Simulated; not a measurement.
# V_O (site 1) (+2) in a 48-atom cell of PdSO4 (C2/c), part 2 of 3

How does the lattice of PdSO4 (C2/c) respond to V_O (site 1) at charge +2, and which states lie at the filling edge? The model is a cell of 48 host atoms with 1 O taken out.

Plane-wave PAW DFT, LDA and PBEsol; relaxation and single points of a defect supercell at fixed charge in a uniform background.

So far: The starting structure; Geometry, LDA.

## 3. Levels and charges at this geometry

Level of this step: plane-wave PAW DFT, LDA; single point of a charged defect supercell on the structure relaxed with LDA.

Defect states can disperse in a cell of this size, so the energy is taken again at a 2×2×2 shifted mesh, on the relaxed structure. This run also reports how far each state near the gap is spread.

The sampling is now a 2×2×2 shifted mesh.

Contents of qp2.point/input.yaml:

```yaml
crystal:
  checkpoint: "../qp2.relax_smeared.run"
  host: checkpoint
total_charge: 2
basis:
  ecutwfc: 420
  xc_grid: 2
hamiltonian:
  xc: lda
kpoints:
  mp_grid: { grid: [2, 2, 2], shift: [0.5, 0.5, 0.5] }
scf:
  occupations: { method: fermi_dirac, width: 0.01 }
  max_iter: 80
output:
  forces: true
  eigenvalues: true
  charged_corrections:
    epsilon: [[4.16, 0.0, -0.48], [0.0, 4.15, 0.0], [-0.48, 0.0, 4.56]]
    static_epsilon: [[5.67, 0.0, -0.63], [0.0, 5.51, 0.0], [-0.63, 0.0, 6.21]]
    defect_position: [0.643647, 0.451239, 0.564137]
  eigenstates: { localisation: true }
  populations: true
  band_densities: [{ bands: [v1, v1] }, { bands: [c1, c1] }]
  write_density: true
  write_potential: true
  volumetric_format: npy
  elf: true
checkpoint:
  write: "../qp2.point.run"
  compress: false
  write_wavefunctions: false
  write_every: 100000
```

On the command line:

```sh
dft run input.yaml --threads 4 --pin off --max-ram 6594MiB --backend cpu --events-out ev --progress --plain --runs-dir out
```

Numbers of over 12 decimals in the logs are rounded to 6 here.

What it wrote:

```text
[...]
crystal.checkpoint: the structure is that of <dir>, a `relax` run, at its step 11: its result, under lda at a charge of 2 e; 47 atoms read, 0 with a starting moment; no density is read with it (checkpoint.read); crystal.structure_sha256 for this input is
[...]
Crystal: 47 atoms, lattice volume = 652.677 Å³
Basis set: ecut = 420 eV, 12737 PW (Γ), exchange–correlation on 144×128×128 points (8 copies of the dense FFT grid, shifted against one another)
Bands: 235, of which v1, the nominal top of the filled ones, is band 188 counted from 1 (187 counted from 0)
Symmetry: 1 space group operations
[...]
k-points: 4 of 8 (time reversal used)
[...]
SCF iter   1: F=—  HF=-78902.623506 eV  |F-HF|=—  |Δ(HF+E_count)|=         —  Δρ=2.06e-2  dr2=2.88e0  ethr=1.77e-3  ⟨swp⟩=5.0  Hψ=3496  notcnv=0  defer=152
[...]
SCF iter  19: F=-78902.202865 eV  HF=-78902.202865 eV  |F-HF|=8.35e-8  |Δ(HF+E_count)|=   2.13e-8  Δρ=2.79e-6  dr2=9.13e-8  ethr=2.66e-11  ⟨swp⟩=14.5  Hψ=7069  notcnv=0
SCF 1 converged in 19 iterations: F = -78902.202865 eV  dr2 = 9.13e-8
[...]
SCF converged after 19 iterations
Free energy (F): -78902.202865 eV
[...]
Internal energy: -78902.186066 eV  (E = F + TS)
E sigma→0 (E₀):  -78902.194465 eV
Entropy (-TS):   -0.016799 eV (-0.357 meV/atom)
Fermi energy:    4.837915 eV
[...]
--- Forces (eV/Å), atoms counted from 1 ---
  atom   1  Pd     0.03735035    -0.01071406    -0.00354186
  atom   2  Pd    -0.02004747    -0.04634128     0.00227055
  [... 5 atoms left out ...]
  atom   8  Pd     0.04883013    -0.11248106     0.14715397
  [... 2 atoms left out ...]
  atom  11  S     -0.05272626    -0.13102098    -0.10062154
  [... 2 atoms left out ...]
  atom  14  S      0.02806708    -0.00816897    -0.01428413
  [... 4 atoms left out ...]
  atom  19  O      0.00529749    -0.01721342    -0.04965624
  atom  20  O      0.09413444     0.06943601    -0.01146239
  [... 2 atoms left out ...]
  atom  23  O     -0.03972616     0.06057039    -0.05297930
  [... 2 atoms left out ...]
  atom  26  O     -0.06045607    -0.01044973    -0.05050734
  [... 3 atoms left out ...]
  atom  30  O      0.00854351     0.00946165     0.01050919
  [... 6 atoms left out ...]
  atom  37  O      0.03418559    -0.01341378    -0.04636480
  [... 5 atoms left out ...]
  atom  43  O     -0.04940880     0.04988098     0.08437159
  [... 4 atoms left out ...]
  max |Σ_I F_I| component: 3.57e-5 eV/Å
[...]
F Makov-Payne    = n/a  (the rows are of the electrons' constant alone; dft place-levels tells what screens the charge)
[...]
--- Band table (eV) ---
[...]
[... further k-points left out ...]
--- Löwdin populations: 47 sites ---
  site symbol       q [e]
     0     Pd     16.6147
     1     Pd     16.5864
  [... 5 atoms left out ...]
     7     Pd     16.7601
  [... 2 atoms left out ...]
    10      S      4.1705
  [... 2 atoms left out ...]
    13      S      3.5035
  [... 4 atoms left out ...]
    18      O      6.7121
    19      O      6.7397
  [... 2 atoms left out ...]
    22      O      6.7076
  [... 2 atoms left out ...]
    25      O      6.7365
  [... 3 atoms left out ...]
    29      O      6.7353
  [... 6 atoms left out ...]
    36      O      6.7024
  [... 5 atoms left out ...]
    42      O      6.6963
  [... 4 atoms left out ...]
  spilling = 0.016000 (of n_electrons = 376.000000)
--- Band densities, each state counted as filled ---
  window                                       electrons  max residual (eV)  cut levels
  bands: [v1, v1]                               2.000000             6.8e-9           0
  bands: [c1, c1]                               2.000000             7.5e-6           0
```

It took 49 s on 4 threads of Arm Neoverse V2, shared host; peak memory 2.8 GiB.

In the SCF lines HF is the Harris–Foulkes energy and dr2 the Hartree energy of the density residual, in eV; the loop may stop once dr2 is under the threshold and the program's other checks hold. Hψ counts applications of the Hamiltonian.

Under LDA at a 2×2×2 shifted mesh the largest force component on this structure is 0.27 eV/Å, so it isn't at rest in these settings.

States next to the filling edge at the first k-point, on the run's own zero (eigenstates.tsv). The participation number counts the atoms that a state is spread over, of 47; bands count from 0.

```tsv
spin	band	energy (eV)	occupation	participation	largest share on	share
both	182	4.612	2.00	12.7	Pd7	0.17
both	183	4.674	2.00	19.3	Pd3	0.12
both	184	4.723	2.00	13.2	Pd3	0.17
both	185	4.756	2.00	12.5	Pd4	0.16
both	186	4.774	2.00	10.5	Pd6	0.17
both	187	4.852	0.40	16.9	Pd1	0.11
both	188	4.939	0.00	16.6	Pd7	0.12
both	189	6.117	0.00	8.0	Pd8	0.31
both	190	6.497	0.00	13.9	Pd1	0.19
both	191	6.582	0.00	14.2	Pd1	0.16
both	192	6.683	0.00	12.0	Pd7	0.18
```

Löwdin populations of the atoms near the centre, and their excess over far atoms of the same element, which can also hold differences between inequivalent host sites (the log counts sites from 0):

```tsv
atom	distance from the centre (Å)	electrons	excess
S11	1.22	4.170	0.666
Pd8	1.70	16.760	0.168
O19	1.95	6.712	-0.009
O43	2.23	6.696	-0.025
O23	2.46	6.708	-0.014
O20	2.70	6.740	0.018
O26	2.70	6.737	0.015
O37	3.06	6.702	-0.019
```

Valence density in the ac plane at fractional y = 0.442, through the centre, with atoms of Pd and S and O within 0.45 Å of it. It is the smooth field of the valence electrons, not physical close to the nuclei.

Values in units of 1e0 e/Å³, 13 rows by 16 columns, each cell a mean:
```
0.0 0.0 0.1 0.1 0.2 0.6 0.9 0.4 0.1 0.1 0.3 0.5 0.2 0.1 0.1 0.1
0.9 0.2 0.0 0.0 0.0 0.1 0.3 0.3 0.2 0.1 0.2 0.5 0.3 0.1 0.2 0.6
6.7 2.7 0.2 0.1 0.3 0.8 0.4 0.8 3.0 1.8 0.4 0.8 0.5 0.1 0.2 2.5
4.2 2.4 0.5 0.2 0.8 4.8 3.4 1.0 4.9 4.8 0.7 0.2 0.2 0.1 0.1 0.9
0.2 0.8 2.6 1.6 0.9 2.3 2.2 0.5 0.6 0.9 0.3 0.1 0.0 0.0 0.0 0.1
0.0 0.4 2.8 2.8 1.2 0.8 0.8 0.2 0.1 0.1 0.3 0.2 0.1 0.1 0.0 0.0
0.0 0.0 0.2 0.4 0.4 1.0 1.0 0.3 0.1 0.1 0.3 0.3 0.2 0.3 0.2 0.1
0.2 0.1 0.0 0.0 0.1 0.2 0.5 0.3 0.2 0.3 1.3 1.2 0.2 0.2 0.2 0.3
3.7 0.8 0.1 0.0 0.1 0.2 0.3 1.7 3.3 1.0 1.6 2.1 0.4 0.1 0.3 2.6
7.0 2.3 0.2 0.1 0.8 2.7 1.3 2.7 8.5 3.8 0.4 0.3 0.1 0.0 0.2 2.8
0.8 0.8 1.0 0.5 1.0 4.2 2.8 0.6 1.5 1.2 0.5 0.1 0.0 0.0 0.0 0.3
0.1 0.9 4.9 3.4 1.2 1.2 1.0 0.2 0.2 1.5 4.3 1.6 0.1 0.0 0.0 0.0
0.0 0.2 1.5 1.8 1.0 0.9 0.9 0.2 0.1 0.8 3.9 2.4 0.3 0.1 0.0 0.0
```
Columns run along a (9.7 Å), rows up along c (9.5 Å). Atoms in or near the plane, at fractional coordinates: Pd at (0.99, 0.26), Pd at (0.01, 0.75), Pd at (0.50, 0.25), S at (0.33, 0.07), S at (0.34, 0.58), O at (0.66, 0.34), O at (0.34, 0.20), O at (0.35, 0.70), O at (0.17, 0.10), O at (0.18, 0.61), O at (0.66, 0.07).

ELF in the ac plane at fractional y = 0.442, through the centre, with atoms of Pd and S and O within 0.45 Å of it. It is the smooth field of the valence electrons, not physical close to the nuclei.

Ten even steps from '_' (0.00) to '@' (0.87), each cell a mean:
```
______..====::::==####**==::____::==++++==....::::..__
________________::==****++--________..::::::..::....__
::::....__________..--==--::..____::==++==::____......
++==--::..____....____......::::..==##%%%%==____..::==
++++++--..__..**%%##--..::==++++--::##@@@@##::__..==**
++****==..__::##@@@@@@==::++****++::--##%%%%--__..--++
**++--::......**%%**##%%----******==..::====..__..::==
--::::++##++::==##****%%++::++++==--::____________..::
....++@@%%##**++**@@%%##==..::--::::::..____________..
__..**@@%%##%%##::==**++::....::--++**==..__....______
__..++@@@@@@%%##::::====::____..==##%%##--::==++--____
____::**%%%%**==++####**--______::==****==--++##++::__
______..--==::..==####++--..____::==++==----++**++::__
....____________::==++==--..__..++%%%%**--..::--::..__
--::::..__________..::::..::::..**@@@@@@##::____....::
++++--::______....____..--++++----%%@@@@@@==____..==++
++**++--..__--##%%**::::++****++::==##@@@@++____::++++
****++::..__--%%@@@@%%----++++**++::::==++--____::==++
**==::..::..::##%%**%%##::==**++==::____________..--==
::..::**##++::==##**##%%==::--::::--::..__________::::
....**@@%%##**++##@@%%##--....==%%@@%%##--__________..
__::##@@++++%%##::==**++..__..##@@**%%@@**..__________
__..**@@@@%%%%##::__====::__..##@@**++%%**..__________
____--##@@%%**++++**##**--____--%%%%%%%%++....::::____
```
Columns run along a (9.7 Å), rows up along c (9.5 Å). Atoms in or near the plane, at fractional coordinates: Pd at (0.99, 0.26), Pd at (0.01, 0.75), Pd at (0.50, 0.25), S at (0.33, 0.07), S at (0.34, 0.58), O at (0.66, 0.34), O at (0.34, 0.20), O at (0.35, 0.70), O at (0.17, 0.10), O at (0.18, 0.61), O at (0.66, 0.07).

Electrostatic potential energy in the ac plane at fractional y = 0.442, through the centre, with atoms of Pd and S and O within 0.45 Å of it. With pseudopotentials it is smooth inside the atoms' cores, unlike the true potential.

Ten even steps from '0' (-41 eV) to '9' (12 eV), each cell a mean:
```
999999987567899998877899999
999999999888999999888899999
889999999999999999988899988
357999999999877899989999874
004899999998743478878999862
001689995348620037999999973
312689983004740026899999986
766778874003874347899999999
998413642136888778999999999
998400310026899999999999999
999842420105899998888999999
999998862126899998778999999
999999987667899998878899999
999999999888899998788999999
789999999998888885358999987
258999999998644686338999863
015899999997300168779999850
003799985367400048999999962
324799972016631148999999986
877778873005876578999999999
997313642247998864799999999
998200211127899820169999999
999621311105899940038999999
999987851015899984258999999
```
Columns run along a (9.7 Å; values clipped at the 3rd and 97th percentile), rows up along c (9.5 Å). Atoms in or near the plane, at fractional coordinates: Pd at (0.99, 0.26), Pd at (0.01, 0.75), Pd at (0.50, 0.25), S at (0.33, 0.07), S at (0.34, 0.58), O at (0.66, 0.34), O at (0.34, 0.20), O at (0.35, 0.70), O at (0.17, 0.10), O at (0.18, 0.61), O at (0.66, 0.07).

## 4. Levels and charges at this geometry, PBEsol

PBEsol on the same structure is run to see how far the result rests on the functional, though not on the errors that semilocal functionals share; the sampling changes too, to the zone centre alone, so differences hold both changes. This run also reports how far each state near the gap is spread.

The sampling is now the zone centre alone.

qp2.pbesol/input.yaml, as its differences from qp2.point/input.yaml of step 3:

```diff
@@ -8,5 +8,5 @@
 hamiltonian:
-  xc: lda
+  xc: pbesol
 kpoints:
-  mp_grid: { grid: [2, 2, 2], shift: [0.5, 0.5, 0.5] }
+  mp_grid: { grid: [1, 1, 1] }
 scf:
@@ -29,3 +29,4 @@
 checkpoint:
-  write: "../qp2.point.run"
+  read: "../qp2.relax_smeared.run"
+  write: "../qp2.pbesol.run"
   compress: false
```

What it wrote:

```text
[...]
Warning: checkpoint.read: hamiltonian.xc differs: saved lda, current pbesol; the SCF iterates under this deck's functional from the saved state
[...]
Crystal: 47 atoms, lattice volume = 652.677 Å³
Basis set: ecut = 420 eV, 12737 PW (Γ), exchange–correlation on 144×128×128 points (8 copies of the dense FFT grid, shifted against one another)
Bands: 235, of which v1, the nominal top of the filled ones, is band 188 counted from 1 (187 counted from 0)
Symmetry: 1 space group operations
[...]
k-points: 1
[...]
iter 1 solved again at ethr=2.25e-5 eV; its pass at ethr=3.10e-3 eV (dr2=8.46e-2 eV) is discarded
[...]
SCF iter  14: F=-79696.624069 eV  HF=-79696.624069 eV  |F-HF|=5.03e-8  |Δ(HF+E_count)|=   3.46e-9  Δρ=3.60e-6  dr2=6.47e-8  ethr=2.66e-11  ⟨swp⟩=7.0  Hψ=1259  notcnv=0
SCF 1 converged in 14 iterations: F = -79696.624069 eV  dr2 = 6.47e-8
[...]
atom  43  O      0.15110019     0.25627216     0.20919293
[...]
max |Σ_I F_I| component: 1.66e-5 eV/Å
[...]
--- Band table (eV) ---
[...]
--- Löwdin populations: 47 sites ---
  site symbol       q [e]
     0     Pd     16.6184
     1     Pd     16.5853
[...]
7     Pd     16.7545
[...]
10      S      4.1720
[...]
13      S      3.5021
[...]
18      O      6.7174
    19      O      6.7397
[...]
22      O      6.7073
[...]
25      O      6.7361
  [... 3 atoms left out ...]
    29      O      6.7384
  [... 6 atoms left out ...]
    36      O      6.7039
  [... 5 atoms left out ...]
    42      O      6.7017
  [... 4 atoms left out ...]
  spilling = 0.015834 (of n_electrons = 376.000000)
--- Band densities, each state counted as filled ---
  window                                       electrons  max residual (eV)  cut levels
  bands: [v1, v1]                               2.000000             2.0e-9           0
  bands: [c1, c1]                               2.000000             1.0e-8           0
[key lines of the parts left out:]
SCF converged after 14 iterations
Free energy (F): -79696.624069 eV
Fermi energy:    5.199463 eV
```

Elapsed: 6.7 s, on 4 threads; peak memory 0.81 GiB; 24 s of CPU time.

Under PBEsol at the zone centre alone the largest force component on this structure is 0.33 eV/Å, so it isn't at rest in these settings.

Electrostatic potential energy in the ac plane at fractional y = 0.442, through the centre, with atoms of Pd and S and O within 0.45 Å of it. With pseudopotentials it is smooth inside the atoms' cores, unlike the true potential.

Ten even steps from '0' (-40 eV) to '9' (12 eV), each cell a mean:
```
999999987567899998877899999
999999999888999999888899999
889999999999999999988899988
357999999999877899989999874
004899999998743478878999862
001689995348620037999999973
312689983004740026899999986
766778874003874347899999999
998413642136888778999999999
998400310126899999999999999
999842420105899998888999999
999998862126899998778999999
999999987667899998878999999
999999999888899998788999999
789999999998888885358999987
258999999998644686338999863
015899999997300168779999850
003799985367400048999999962
325799972016631148999999986
877778873005876578999999999
997313642247998864799999999
998200211127899820169999999
999621311205899940038999999
999988851015899984258999999
```
Columns run along a (9.7 Å; values clipped at the 3rd and 97th percentile), rows up along c (9.5 Å). Atoms in or near the plane, at fractional coordinates: Pd at (0.99, 0.26), Pd at (0.01, 0.75), Pd at (0.50, 0.25), S at (0.33, 0.07), S at (0.34, 0.58), O at (0.66, 0.34), O at (0.34, 0.20), O at (0.35, 0.70), O at (0.17, 0.10), O at (0.18, 0.61), O at (0.66, 0.07).

(Continued in part 3 of 3.)

[Logs are printed without paths, hosts, clocks, repeated set-up lines and the standing remarks that a program may print on its own settings, such as how far it seeks lower states.]

[Hosts, paths, dates, database ids (printed as entryN), source tags and the programs' standing remarks are cut or masked in the printed files.]

[A defect's name tells the site on which it was built; relaxed atoms can leave that site.]

[For some hosts the program warned that the k-mesh of the response run may be too coarse for force constants and the static dielectric constant; such warnings are not shown here.]
